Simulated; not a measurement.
# Monolayer CuF2: surface electronic structure, part 3 of 3

Wanted: the bands by layer, the work function or ionisation potential, and valence spectra of monolayer CuF2.

DFT, PBEsol+U, plane-wave PAW, default files, scalar-relativistic.

So far, work function, upper face (eV): step 2 (relaxation) 6.37; step 3 (bands by layer) 6.37.

**4. Constant-energy maps**

Analysers record intensity over the zone at fixed energy, so the same weights are taken on a square grid of wave vectors.

input.yaml

```yaml
crystal:
  lattice:
    - [3.747011, 0.0, 0.0]
    - [0.0, 3.747011, 0.0]
    - [0.0, 0.0, 15.0]
  atoms:
    - { symbol: Cu, position: [0.0, 0.0, 0.5], spin: 0.6 }
    - { symbol: F, position: [0.0, 0.5, 0.5] }
    - { symbol: F, position: [0.5, 0.0, 0.5] }
magnetization:
  spin_polarized: true
kpoints:
  mp_grid: { grid: [10, 10, 1] }
scf:
  occupations: { method: fermi_dirac, width: 0.05 }
  n_extra_bands: 8
hamiltonian:
  xc: pbesol
  pseudopotentials: { kind: paw }
  hubbard: [{ species: Cu, l: d, u_eff: 6 }]
output:
  forces: true
  write_potential: true
  volumetric_format: []
  eigenstates:
    kpoints:
      - [0.3797905, 0.3797905, 0.0]
      - [0.4314746, 0.3797905, 0.0]
      - [0.4831587, 0.3797905, 0.0]
      - [-0.4651572, 0.3797905, 0.0]
      - [-0.413473, 0.3797905, 0.0]
      - [-0.3617889, 0.3797905, 0.0]
      # [... 83 more points ...]
      - [0.0, -0.0516841, 0.0]
      - [0.0, 0.0, 0.0]
    e_range: [-3.0, 1.5]
    unfold:
      supercell_matrix: [[1, 0, 0], [0, 1, 0], [0, 0, 1]]
      layers: { axis: 3, edges: [0.233333, 0.466667, 0.533333, 0.534, 0.766667] }
```

Launch:

```bash
$ dft run input.yaml --threads 2 --pin off --max-ram 4096MiB --backend cpu --events-out ev --progress --plain --runs-dir out
```

Numbers of over 12 decimals in the logs are rounded to 6 here.

Log:

```text
[...]
Crystal: 3 atoms, lattice volume = 210.601 Å³
Basis set: ecut = 420 eV, 4107 PW (Γ), exchange–correlation on 54×54×216 points (8 copies of the dense FFT grid, shifted against one another)
Bands: 25, of which v1, the nominal top of the filled ones, is band 17 counted from 1 (16 counted from 0)
Symmetry: 16 space group operations
[...]
k-points: 21 of 100
[...]
Starting moments: Σ|m| = 0.6 μB on 1 of 3 sites
[...]
SCF iter   1: F=—  HF=-8188.734369 eV  |F-HF|=—  |Δ(HF+E_count)|=         —  Δρ=4.00e-2 (↑4.00e-2 ↓3.58e-2)  dr2=9.73e0  dr2_m=7.84e-2  M=0.479 μB ∫|m|=0.500 μB  β_m=0.30  ethr=3.10e-3  ⟨swp⟩=6.0  Hψ=5119  notcnv=0
[...]
SCF iter  18: F=-8187.024656 eV  HF=-8187.024656 eV  |F-HF|=1.64e-9  |Δ(HF+E_count)|=   7.29e-8  Δρ=1.71e-6 (↑1.64e-6 ↓1.71e-6)  dr2=6.25e-10  dr2_m=5.23e-9  M=1.000 μB ∫|m|=1.042 μB  ethr=5.87e-11  ⟨swp⟩=6.2  Hψ=5827  notcnv=0
SCF 1 converged in 18 iterations: F = -8187.024656 eV  dr2 = 6.25e-10
[...]
Symmetry: 8 space group operations
k-points: 27 of 100
[...]
SCF iter   1: F=—  HF=-8187.024656 eV  |F-HF|=—  |Δ(HF+E_count)|=         —  Δρ=1.71e-6 (↑1.64e-6 ↓1.71e-6)  dr2=6.29e-10  dr2_m=5.23e-9  M=1.000 μB ∫|m|=1.042 μB  ethr=2.30e-11  ⟨swp⟩=1.0  Hψ=14537  notcnv=0
[...]
SCF converged after 18 iterations
Magnetization: 1.0000 μB (17.0000 up, 16.0000 down)
Absolute magnetization: 1.0257 μB (∫|ρ↑−ρ↓|, with the PAW one-centre terms)
[...]
Per-site moments (μB) at R_I (Å): [(0.793160, 0.77282101875), (0.086236, 0.77282101875), (0.086236, 0.77282101875)]
Free energy (F): -8187.024656 eV
[...]
Internal energy: -8187.024651 eV  (E = F + TS)
E sigma→0 (E₀):  -8187.024653 eV
Entropy (-TS):   -0.000004 eV (-0.001 meV/atom)
Fermi energy:    -4.435952 eV
[...]
--- Band table (eV; the first three rows and the last of 42) ---
  k-point 0 ↑: bands = [... 13 lower, -7.9043, -6.7867, -6.5639, -6.5639, -0.5501, 1.4299, 2.0066, 3.5007, ... 4 higher]
  k-point 1 ↑: bands = [... 13 lower, -7.8210, -6.7633, -6.6078, -6.5391, -0.3680, 1.5107, 2.1182, 3.5825, ... 4 higher]
  k-point 2 ↑: bands = [... 13 lower, -7.6381, -6.7233, -6.6905, -6.4736, 0.1390, 1.7485, 2.4513, 3.8223, ... 4 higher]
  k-point 20 ↓: bands = [... 13 lower, -6.1820, -6.1820, -5.7269, -1.3590, 3.1306, 4.4047, 5.7269, 5.7269, ... 4 higher]
Occupation matrices written to <dir>
```

It took 28 s on 2 threads of Arm Neoverse V2, shared host; peak memory 0.84 GiB; 56 s of CPU time.

A(k, E = +0.00 eV), top over kx and ky. Zero: Fermi level; centre [0, 0, 0]; axes [1, 0, 0], [0, 1, 0].

Ten even steps from '_' (0.60 × 1e-2 eV⁻¹) to '@' (1.50 × 1e-2 eV⁻¹):
```
++++****++====--::::----------::::--====++****++++
++##%%%%**++==----::----------::----==++**%%%%##++
**%%@@@@##++==----::----------::----==++##@@@@%%**
**%%@@@@##++==----::----------::----==++##@@@@%%**
++**####**++==----::----------::----==++**####**++
==++++++++==----::::----------::::----==++++++++==
==========----::::::::::::::::::::::----==========
------------::::::::::......::::::::::------------
::--------::::::::....______....::::::::--------::
::::::::::::::::....____..____....::::::::::::::::
------------::::..____......____..::::------------
------------::..____....::....____..::------------
------------::..__....::::::....__..::------------
------------::..____....::....____..::------------
------------::::..____......____..::::------------
::::::::::::::::....____..____....::::::::::::::::
::--------::::::::....______....::::::::--------::
------------::::::::::......::::::::::------------
==========----::::::::::::::::::::::----==========
==++++++++==----::::----------::::----==++++++++==
++**####**++==----::----------::----==++**####**++
**%%@@@@##++==----::----------::----==++##@@@@%%**
**%%@@@@##++==----::----------::----==++##@@@@%%**
++##%%%%**++==----::----------::----==++**%%%%##++
++++****++====--::::----------::::--====++****++++
```
Columns: kx (Å⁻¹) from -1.04 to 1.04; rows upwards: ky (Å⁻¹) from -1.04 to 1.04.

A(k, E = -0.50 eV), top over kx and ky. Zero: Fermi level; centre [0, 0, 0]; axes [1, 0, 0], [0, 1, 0].

Ten even steps from '_' (0.0090 eV⁻¹) to '@' (0.0640 eV⁻¹):
```
--==****==::......______________......::==****==--
==@@@@@@##--::......__________......::--##@@@@@@==
**@@####@@==::......................::==@@####@@**
**@@##%%@@==::........______........::==@@%%##@@**
==##@@@@**--::....______________....::--**@@@@##==
::--====--::......______________......::--====--::
..::::::::......__________________......::::::::..
..............______________________..............
............__________________________............
__......__________________________________......__
____....__________________________________....____
____..______________________________________..____
____..______________________________________..____
____..______________________________________..____
____....__________________________________....____
__......__________________________________......__
............__________________________............
..............______________________..............
..::::::::......__________________......::::::::..
::--====--::......______________......::--====--::
==##@@@@**--::....______________....::--**@@@@##==
**@@##%%@@==::........______........::==@@%%##@@**
**@@####@@==::......................::==@@####@@**
==@@@@@@##--::......__________......::--##@@@@@@==
--==****==::......______________......::==****==--
```
Columns: kx (Å⁻¹) from -1.04 to 1.04; rows upwards: ky (Å⁻¹) from -1.04 to 1.04.

Levels are drawn here with a half width of 0.15 eV, so heights of A(k,E) don't compare between steps with other widths.

In the map at +0.00 eV the intensity peaks 1.23 Å⁻¹ from the map's centre (the map runs past the first zone), and 100 % of the points pass 30 % of that peak; the grid step of 0.09 Å⁻¹ is coarse against sharp contours.

**5. Outcome**

```json
{
 "work function": "6.37 eV"
}
```

In words: The Fermi level of monolayer CuF2 lies 6.37 eV below the vacuum. At 21.2 eV the valence spectrum has its highest listed peaks within 10.8 eV at 2.0 eV (F 2p), 4.7 eV (F 2p) and 5.7 eV (F 2p). At 1486.7 eV the valence spectrum has its highest listed peaks within 13 eV at 2.0 eV (mixed, F 2p leading) and 5.7 eV (Cu 3d). The shell named is the one with most of the intensity, cross sections included, not always the one with most states there. In the main run, from 1486.7 eV towards hard X-rays the F 2s share grows by 32 points, as its cross section falls more slowly with photon energy than those of the shells it gains on. The state is magnetic, reached from one typed start; no other magnetic start was tried. The structure comes from a computed Materials Project entry, not from a measurement. The in-plane lattice is the parent's, not this functional's own, and band edges are sensitive to such strain. Where the gap is narrow, the read-outs count from the Fermi level, which lies inside the gap. The metal moments are parallel here, while many such compounds order antiferromagnetically, which changes gaps and band edges.

[Logs are printed without paths, hosts, clocks, repeated set-up lines and the standing remarks that a program may print on its own settings, such as how far it seeks lower states.]

[Hosts, paths, dates, database ids (printed as entryN), source tags and the programs' standing remarks are cut or masked in the printed files.]

[Maps of the electrostatic potential energy from the program leave out the sawtooth potential of an applied field or a dipole correction, so their vacuum need not be flat; work functions include it.]
